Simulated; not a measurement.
In doubt: masses and optical values from hybrid runs of this build are listed as unsure (in some of the runs), which bears on the screening that GW takes from such a start.

System: BaZrS3 (Pnma).

It takes space group Pnma (No. 62, orthorhombic). The conventional cell has a = 7.054 Å, b = 9.974 Å, c = 7.061 Å, α = 90.00°, β = 90.00°, γ = 90.00°. Nearest to Ba lie 10 S at 3.14 to 3.96 Å. Nearest to Zr lie 6 S at 2.54 to 2.55 Å. Nearest to S lie 2 Zr at 2.54 Å and 4 Ba at 3.14 to 3.96 Å. Nearest to S lie 2 Zr at 2.55 Å and 3 Ba at 3.15 to 3.44 Å. Farther neighbours and most contacts between anions are not listed.

```cif
data_structure
_symmetry_space_group_name_H-M 'P 1'
_symmetry_Int_Tables_number 1
_cell_length_a 7.0540
_cell_length_b 9.9736
_cell_length_c 7.0610
_cell_angle_alpha 90.000
_cell_angle_beta 90.000
_cell_angle_gamma 90.000
_cell_volume 496.77
loop_
_atom_site_label
_atom_site_type_symbol
_atom_site_fract_x
_atom_site_fract_y
_atom_site_fract_z
_atom_site_occupancy
Ba1 Ba 0.04671 0.25000 0.00839 1
Ba2 Ba 0.45329 0.75000 0.50839 1
Ba3 Ba 0.54671 0.25000 0.49161 1
Ba4 Ba 0.95329 0.75000 0.99161 1
Zr5 Zr 0.00000 0.00000 0.50000 1
Zr6 Zr 0.50000 0.00000 0.00000 1
Zr7 Zr 0.50000 0.50000 0.00000 1
Zr8 Zr 0.00000 0.50000 0.50000 1
S9 S 0.99409 0.25000 0.56691 1
S10 S 0.50591 0.75000 0.06691 1
S11 S 0.49409 0.25000 0.93309 1
S12 S 0.00591 0.75000 0.43309 1
S13 S 0.21036 0.96529 0.78872 1
S14 S 0.28964 0.03471 0.28872 1
S15 S 0.71036 0.53471 0.71128 1
S16 S 0.78964 0.46529 0.21128 1
S17 S 0.78964 0.03471 0.21128 1
S18 S 0.71036 0.96529 0.71128 1
S19 S 0.28964 0.46529 0.28872 1
S20 S 0.21036 0.53471 0.78872 1
```

Geometry: measured lattice cell, ions relaxed with PBE; the structure entry is the Materials Project's. The runs that relaxed it are not among those shown. Spin-orbit coupling is left out unless a run names it. PAW set soft_2, made with PBE.

Gaps computed with an electronic-structure code without a self-energy: HSE06 1.78 eV, PBE0 2.45 eV and LDA 0.88 eV.

**Question.** Estimate the G0W0@HSE06 gap with 2×2×2 mesh, 689 empty bands, screening to 72 eV, default PAW files.

About 1.99 eV: on its mesh the run moves the gap from 1.78 eV by +0.21 eV. Among the scalar-relativistic levels given, HSE06 is nearest (−0.21 eV). Bands and cutoff are finite, so the gap is not at the basis limit. The miss can reach some tenths of an eV and take either sign; the mesh is an error of its own. The 2×2×2 mesh is coarse for this cell (its supercell is 14 Å along the shortest edge). The RPA ε∞ on it, from the HSE06 start, is 7.21, 7.61 and 8.22; such meshes misread the long-range screening, most where the gap is narrow. The many-body steps are scalar-relativistic: spin-orbit coupling is not in them.

Wall times in the study that this comes from, which may hold more runs than are used here (BaZrS3, 20 atoms, cutoff 420 eV), all on 1 × NVIDIA GB200 with 32 threads of Arm Neoverse V2, shared host:

| run | level | k-mesh | empty bands | screening cutoff | frequencies | wall time |
| --- | --- | --- | --- | --- | --- | --- |
| SCF and bands | HSE06 | 2×2×2 | – | – | – | 11 s |
| G0W0 | HSE06 | 2×2×2 | 689 | 72 eV | contour deformation | 55 s |
| SCF and bands | PBE0 | 2×2×2 | – | – | – | 11 s |
| SCF and bands | LDA | 4×2×4 | – | – | – | 1.6 s |

[Paths, hosts, dates, memory and timing lines, banners, echoed tables and standing remarks are left out of the program output.]

[Logs are printed without paths, hosts, clocks, repeated set-up lines and the standing remarks that a program may print on its own settings, such as how far it seeks lower states.]

[Runs of the session that timed out or met a known fault of the program may be left out.]

[Cells called generated may have been cut or substituted from an entry of the Crystallography Open Database or the Materials Project.]

[Hosts, paths, dates, database ids (printed as entryN), source tags and the programs' standing remarks are cut or masked in the printed files.]
